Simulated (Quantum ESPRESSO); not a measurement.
# Be2C (Fm-3m): phonons against volume, part 3 of 9

Aim: how the vibrations of Be2C shift with volume, and the expansion that follows.

Measurements to reproduce:
- heat capacity C_P per formula unit 43.3 J/mol/K near room temperature (given in “High-Throughput Prediction of Finite-Temperature Properties using the Quasi-Harmonic Approximation”, 2016, arXiv:1603.06924)

Quantum ESPRESSO 7.5; DFT PBE, scalar-relativistic, plane waves, GBRV ultrasoft pseudopotentials.

So far. Step 2 (Probe on a coarse mesh): The start is under 0.18 GPa at this level and looks like an insulator or semiconductor on this mesh. Step 3 (Relaxation): After the last step pw.x solved the final cell once more on a basis chosen for it, which moves the energy without moving the atoms.

The database entry behind the starting cell differs from later determinations by our own check (0.1 to 0.3 % short, probably kX units), so it need not match the best structure at ambient conditions.

### Step 4. Ground state at this cell

A tight ground state at this cell gives the energy of this member; its pressure is the stress at this cutoff, which can carry an offset from the finite basis.

Input file scf.in:

```
&CONTROL
  calculation = 'scf'
  prefix      = 'x'
  outdir      = './tmp'
  pseudo_dir  = './pseudo'
  tprnfor     = .true.
  tstress     = .true.
/
&SYSTEM
  ibrav       = 0
  nat         = 3
  ntyp        = 2
  ecutwfc     = 45.0
  ecutrho     = 270.0
  occupations = 'fixed'
  nbnd        = 8
/
&ELECTRONS
  conv_thr         = 1.0d-12
  mixing_beta      = 0.7
  electron_maxstep = 100
/
ATOMIC_SPECIES
 Be      9.0122  Be.upf
 C      12.0110  C.upf
CELL_PARAMETERS angstrom
     0.000000000    2.165612497    2.165612497
     2.165612497    0.000000000    2.165612497
     2.165612497    2.165612497    0.000000000
ATOMIC_POSITIONS crystal
 Be     0.250000000   0.250000000   0.250000000
 Be     0.750000000   0.750000000   0.750000000
 C      0.000000000   0.000000000   0.000000000
K_POINTS automatic
 12 12 12 0 0 0
```

Command:

```sh
OMP_NUM_THREADS=1 mpirun -n 8 pw.x -nk 8 -in scf.in > scf.out
```

What it wrote:

```text
[banner, memory and clock lines left out]
Program PWSCF v.7.5

     Message from routine setup:
     using ibrav=0 with symmetry is DISCOURAGED, use correct ibrav instead

     G-vector sticks info

     bravais-lattice index     =            0
     lattice parameter (alat)  =       5.7875  a.u.
     unit-cell volume          =     137.0783 (a.u.)^3
     number of atoms/cell      =            3
     number of atomic types    =            2
     number of electrons       =        12.00
     number of Kohn-Sham states=            8
     kinetic-energy cutoff     =      45.0000  Ry
     charge density cutoff     =     270.0000  Ry
     scf convergence threshold =      1.0E-12
     mixing beta               =       0.7000
     number of iterations used =            8  plain     mixing
     Exchange-correlation= SLA  PW   PBE  PBE
                           (   1   4   3   4   0   0   0)

     celldm(1)=   5.787548  celldm(2)=   0.000000  celldm(3)=   0.000000
     celldm(4)=   0.000000  celldm(5)=   0.000000  celldm(6)=   0.000000

     crystal axes: (cart. coord. in units of alat)
               a(1) = (   0.000000   0.707107   0.707107 )
               a(2) = (   0.707107   0.000000   0.707107 )
               a(3) = (   0.707107   0.707107   0.000000 )

     reciprocal axes: (cart. coord. in units 2 pi/alat)
               b(1) = ( -0.707107  0.707107  0.707107 )
               b(2) = (  0.707107 -0.707107  0.707107 )
               b(3) = (  0.707107  0.707107 -0.707107 )

     PseudoPot. # 1 for Be read from file:
     ./pseudo/Be.upf
     Pseudo is Ultrasoft, Zval =  4.0
     Using radial grid of  769 points,  6 beta functions with:
                l(1) =   0
                l(2) =   0
                l(3) =   0
                l(4) =   1
                l(5) =   1
                l(6) =   2
     Q(r) pseudized with 10 coefficients,  rinner =    1.000   1.000   1.000
                                                       1.000   1.000

     PseudoPot. # 2 for C  read from file:
     ./pseudo/C.upf
     Pseudo is Ultrasoft + core correction, Zval =  4.0
     Using radial grid of  721 points,  4 beta functions with:
                l(1) =   0
                l(2) =   0
                l(3) =   1
                l(4) =   1
     Q(r) pseudized with  8 coefficients,  rinner =    1.100   1.100   1.100

     atomic species   valence    mass     pseudopotential
     Be                4.00     9.01220     Be( 1.00)
     C                 4.00    12.01100     C ( 1.00)

     48 Sym. Ops., with inversion, found

   Cartesian axes

     site n.     atom                  positions (alat units)
         1        Be     tau(   1) = (   0.3535534   0.3535534   0.3535534  )
         2        Be     tau(   2) = (   1.0606602   1.0606602   1.0606602  )
         3        C      tau(   3) = (   0.0000000   0.0000000   0.0000000  )

     number of k points=    72
                       cart. coord. in units 2pi/alat
        k(    1) = (   0.0000000   0.0000000   0.0000000), wk =   0.0011574
        k(    2) = (   0.0589256   0.0589256  -0.0589256), wk =   0.0092593
        k(    3) = (   0.1178511   0.1178511  -0.1178511), wk =   0.0092593
        k(    4) = (   0.1767767   0.1767767  -0.1767767), wk =   0.0092593
        k(    5) = (   0.2357023   0.2357023  -0.2357023), wk =   0.0092593
        k(    6) = (   0.2946278   0.2946278  -0.2946278), wk =   0.0092593
        k(    7) = (  -0.3535534  -0.3535534   0.3535534), wk =   0.0046296
        k(    8) = (   0.1178511   0.0000000  -0.0000000), wk =   0.0069444
        k(    9) = (   0.1767767   0.0589256  -0.0589256), wk =   0.0277778
        k(   10) = (   0.2357023   0.1178511  -0.1178511), wk =   0.0277778
        k(   11) = (   0.2946278   0.1767767  -0.1767767), wk =   0.0277778
        k(   12) = (   0.3535534   0.2357023  -0.2357023), wk =   0.0277778
        k(   13) = (  -0.2946278  -0.4124790   0.4124790), wk =   0.0277778
        k(   14) = (  -0.2357023  -0.3535534   0.3535534), wk =   0.0277778
        k(   15) = (  -0.1767767  -0.2946278   0.2946278), wk =   0.0277778
        k(   16) = (  -0.1178511  -0.2357023   0.2357023), wk =   0.0277778
[...]
k(   65) = (  -0.2357023  -0.4714045   0.7071068), wk =   0.0277778
        k(   66) = (  -0.1767767  -0.4124790   0.6481812), wk =   0.0555556
        k(   67) = (  -0.1178511  -0.3535534   0.5892557), wk =   0.0277778
        k(   68) = (  -0.1178511  -0.4714045   0.7071068), wk =   0.0277778
        k(   69) = (  -0.0589256  -0.4124790   0.6481812), wk =   0.0555556
        k(   70) = (   0.0000000  -0.3535534   0.5892557), wk =   0.0277778
        k(   71) = (  -0.7071068   0.2357023   0.0000000), wk =   0.0138889
        k(   72) = (  -0.7071068   0.3535534   0.0000000), wk =   0.0069444

     Dense  grid:    10177 G-vectors     FFT dimensions: (  32,  32,  32)

     Smooth grid:     5601 G-vectors     FFT dimensions: (  25,  25,  25)

     Initial potential from superposition of free atoms

     starting charge      11.9996, renormalised to      12.0000
     Starting wfcs are   14 randomized atomic wfcs

     per-process dynamical memory:    14.2 Mb

     Self-consistent Calculation

     iteration #  1     ecut=    45.00 Ry     beta= 0.70
     Davidson diagonalization with overlap
     ethr =  1.00E-02,  avg # of iterations =  2.0

     total energy              =     -67.94175613 Ry
     estimated scf accuracy    <       0.25821486 Ry

     iteration #  2     ecut=    45.00 Ry     beta= 0.70
     Davidson diagonalization with overlap
     ethr =  2.15E-03,  avg # of iterations =  2.2

     total energy              =     -68.02106290 Ry
     estimated scf accuracy    <       0.09450055 Ry

     iteration #  3     ecut=    45.00 Ry     beta= 0.70
     Davidson diagonalization with overlap
     ethr =  7.88E-04,  avg # of iterations =  2.0

     total energy              =     -68.03419465 Ry
     estimated scf accuracy    <       0.00160140 Ry

     iteration #  4     ecut=    45.00 Ry     beta= 0.70
     Davidson diagonalization with overlap
     ethr =  1.33E-05,  avg # of iterations =  4.2

     total energy              =     -68.03477585 Ry
     estimated scf accuracy    <       0.00105346 Ry

     iteration #  5     ecut=    45.00 Ry     beta= 0.70
     Davidson diagonalization with overlap
     ethr =  8.78E-06,  avg # of iterations =  2.1

     total energy              =     -68.03485156 Ry
     estimated scf accuracy    <       0.00005998 Ry

     iteration #  6     ecut=    45.00 Ry     beta= 0.70
     Davidson diagonalization with overlap
     ethr =  5.00E-07,  avg # of iterations =  3.7

[...]
estimated scf accuracy    <          3.1E-10 Ry

     iteration # 13     ecut=    45.00 Ry     beta= 0.70
     Davidson diagonalization with overlap
     ethr =  2.23E-13,  avg # of iterations =  3.2

     End of self-consistent calculation

          k = 0.0000 0.0000 0.0000 (   725 PWs)   bands (ev):

   -89.3881 -89.3518  -4.9654  10.0402  10.0402  10.0402  14.1911  14.1911

          k = 0.0589 0.0589-0.0589 (   706 PWs)   bands (ev):

   -89.3875 -89.3523  -4.8548   9.0665   9.8214   9.8214  14.5113  14.5113

          k = 0.1179 0.1179-0.1179 (   703 PWs)   bands (ev):

   -89.3856 -89.3541  -4.5258   7.1927   9.3523   9.3523  15.1591  15.1591

          k = 0.1768 0.1768-0.1768 (   697 PWs)   bands (ev):

   -89.3826 -89.3569  -3.9897   5.2243   8.8796   8.8796  15.5424  15.5424

          k = 0.2357 0.2357-0.2357 (   697 PWs)   bands (ev):

   -89.3787 -89.3605  -3.2811   3.4192   8.5142   8.5142  15.4365  15.4365

          k = 0.2946 0.2946-0.2946 (   709 PWs)   bands (ev):

   -89.3743 -89.3649  -2.5174   1.9757   8.2909   8.2909  15.1801  15.1801

          k =-0.3536-0.3536 0.3536 (   700 PWs)   bands (ev):

   -89.3695 -89.3695  -2.1076   1.3361   8.2165   8.2165  15.0667  15.0667

          k = 0.1179 0.0000-0.0000 (   693 PWs)   bands (ev):

   -89.3872 -89.3525  -4.8181   9.3504   9.3504   9.5468  14.2914  15.0251

          k = 0.1768 0.0589-0.0589 (   693 PWs)   bands (ev):

   -89.3858 -89.3538  -4.5624   7.8125   8.7649   9.4202  14.6364  15.7897

          k = 0.2357 0.1179-0.1179 (   693 PWs)   bands (ev):

   -89.3833 -89.3562  -4.0957   5.8975   8.2690   9.0504  15.1254  16.3221

          k = 0.2946 0.1768-0.1768 (   697 PWs)   bands (ev):

   -89.3798 -89.3595  -3.4423   4.0546   7.9464   8.5755  15.1359  16.3123

          k = 0.3536 0.2357-0.2357 (   702 PWs)   bands (ev):

   -89.3756 -89.3635  -2.6799   2.4843   7.8229   8.1315  14.9642  15.9742

          k =-0.2946-0.4125 0.4125 (   701 PWs)   bands (ev):

   -89.3711 -89.3680  -2.0874   1.5161   7.7908   7.8961  14.9535  15.6467

          k =-0.2357-0.3536 0.3536 (   701 PWs)   bands (ev):

   -89.3726 -89.3665  -2.2308   1.7342   7.5985   8.1467  15.1757  15.4998

          k =-0.1768-0.2946 0.2946 (   696 PWs)   bands (ev):

   -89.3770 -89.3622  -2.9357   2.9600   7.5852   8.5429  15.5402  15.5714

          k =-0.1179-0.2357 0.2357 (   701 PWs)   bands (ev):

   -89.3810 -89.3584  -3.6775   4.6397   7.7681   9.0371  15.5611  15.9254

          k =-0.0589-0.1768 0.1768 (   692 PWs)   bands (ev):

[...]
k =-0.0000-0.1179 0.1179 (   695 PWs)   bands (ev):

[...]
k = 0.2357 0.0000-0.0000 (   693 PWs)   bands (ev):

[...]
k = 0.2946 0.0589-0.0589 (   697 PWs)   bands (ev):

[...]
k = 0.3536 0.1179-0.1179 (   700 PWs)   bands (ev):

[...]
k = 0.4125 0.1768-0.1768 (   701 PWs)   bands (ev):

[...]
k =-0.2357-0.4714 0.4714 (   698 PWs)   bands (ev):

[...]
k =-0.1768-0.4125 0.4125 (   696 PWs)   bands (ev):

[...]
k =-0.1179-0.3536 0.3536 (   695 PWs)   bands (ev):

[...]
k =-0.0589-0.2946 0.2946 (   699 PWs)   bands (ev):

[...]
k = 0.0000-0.2357 0.2357 (   698 PWs)   bands (ev):

[...]
k = 0.3536 0.0000 0.0000 (   713 PWs)   bands (ev):

[...]
k = 0.4125 0.0589-0.0589 (   701 PWs)   bands (ev):

[...]
k = 0.4714 0.1179-0.1179 (   694 PWs)   bands (ev):

[...]
k =-0.1768-0.5303 0.5303 (   701 PWs)   bands (ev):

[...]
k =-0.1179-0.4714 0.4714 (   702 PWs)   bands (ev):

[...]
k =-0.0589-0.4125 0.4125 (   699 PWs)   bands (ev):

[...]
k = 0.0000-0.3536 0.3536 (   688 PWs)   bands (ev):

[...]
k = 0.4714 0.0000-0.0000 (   693 PWs)   bands (ev):

[...]
k = 0.5303 0.0589-0.0589 (   695 PWs)   bands (ev):

[...]
k =-0.1179-0.5893 0.5893 (   700 PWs)   bands (ev):

[...]
k =-0.0589-0.5303 0.5303 (   699 PWs)   bands (ev):

[...]
k = 0.5893 0.0000-0.0000 (   700 PWs)   bands (ev):

[...]
k = 0.0000-0.5893 0.5893 (   700 PWs)   bands (ev):

[...]
k =-0.7071 0.0000 0.0000 (   692 PWs)   bands (ev):

[...]
k = 0.2357 0.1179 0.0000 (   689 PWs)   bands (ev):

[...]
k = 0.2946 0.1768-0.0589 (   699 PWs)   bands (ev):

[...]
k = 0.3536 0.2357-0.1179 (   698 PWs)   bands (ev):

[...]
k = 0.3536 0.1179 0.0000 (   700 PWs)   bands (ev):

[...]
k = 0.4125 0.1768-0.0589 (   693 PWs)   bands (ev):

[...]
k = 0.0000-0.2357 0.3536 (   692 PWs)   bands (ev):

[...]
k = 0.4714 0.1179-0.0000 (   700 PWs)   bands (ev):

[...]
k =-0.1179-0.5893 0.7071 (   693 PWs)   bands (ev):

[...]
k =-0.0589-0.5303 0.6482 (   698 PWs)   bands (ev):

[...]
k =-0.0000-0.4714 0.5893 (   704 PWs)   bands (ev):

[...]
k =-0.7071 0.1179-0.0000 (   702 PWs)   bands (ev):

[...]
k =-0.2357-0.4714 0.7071 (   695 PWs)   bands (ev):

   -89.3755 -89.3635  -2.3011   3.7378   5.2942   6.6861  15.0246  17.1321

          k =-0.1768-0.4125 0.6482 (   701 PWs)   bands (ev):

   -89.3726 -89.3663  -1.6775   2.9457   5.0071   6.0615  15.3292  17.3316

          k =-0.1179-0.3536 0.5893 (   702 PWs)   bands (ev):

   -89.3695 -89.3695  -1.3758   2.5392   5.0265   5.7630  15.4232  17.2243

          k =-0.1179-0.4714 0.7071 (   704 PWs)   bands (ev):

   -89.3733 -89.3656  -1.4933   3.4576   4.8394   5.1067  14.3063  17.4828

          k =-0.0589-0.4125 0.6482 (   706 PWs)   bands (ev):

   -89.3710 -89.3679  -1.1611   3.2496   4.3173   4.9624  15.0667  18.3654

          k = 0.0000-0.3536 0.5893 (   702 PWs)   bands (ev):

   -89.3703 -89.3686  -1.2449   3.0940   4.2866   5.3789  15.5285  17.8189

          k =-0.7071 0.2357 0.0000 (   708 PWs)   bands (ev):

   -89.3725 -89.3664  -1.1262   3.6920   4.1295   4.6840  14.0682  17.6073

          k =-0.7071 0.3536 0.0000 (   700 PWs)   bands (ev):

   -89.3694 -89.3694  -1.0365   3.7992   4.1519   4.1519  15.7539  18.1916

     highest occupied, lowest unoccupied level (ev):    10.0402   11.2137

!    total energy              =     -68.03488498 Ry
     estimated scf accuracy    <          2.3E-14 Ry

     The total energy is the sum of the following terms:
     one-electron contribution =     -27.08550883 Ry
     hartree contribution      =      10.43522400 Ry
     xc contribution           =     -13.96552479 Ry
     ewald contribution        =     -37.41907535 Ry

     convergence has been achieved in  13 iterations

     Forces acting on atoms (cartesian axes, Ry/au):

     atom    1 type  1   force =    -0.00000000   -0.00000000   -0.00000000
     atom    2 type  1   force =     0.00000000    0.00000000    0.00000000
     atom    3 type  2   force =    -0.00000000    0.00000000    0.00000000

     Total force =     0.000000     Total SCF correction =     0.000000

     Computing stress (Cartesian axis) and pressure

          total   stress  (Ry/bohr**3)                   (kbar)     P=        0.01
   0.00000008   0.00000000   0.00000000            0.01        0.00        0.00
   0.00000000   0.00000008   0.00000000            0.00        0.01        0.00
   0.00000000   0.00000000   0.00000008            0.00        0.00        0.01

     XML data file, charge density, pseudopotentials, collected wavefunctions
```

It took 2.3 s on 8 MPI ranks of Arm Neoverse V1, shared host; 18 s of CPU time.

On a basis chosen for the relaxed cell the pressure is 0.001 GPa, small enough for phonons.

(Continued in part 4 of 9.)

[Logs are printed without paths, hosts, clocks, repeated set-up lines and the standing remarks that a program may print on its own settings, such as how far it seeks lower states.]

[Hosts, paths, dates, database ids (printed as entryN), source tags and the programs' standing remarks are cut or masked in the printed files.]

[A step with changed settings may run another functional than the one named; its input shows which.]

[Of the runs on displaced cells, only some may be shown.]
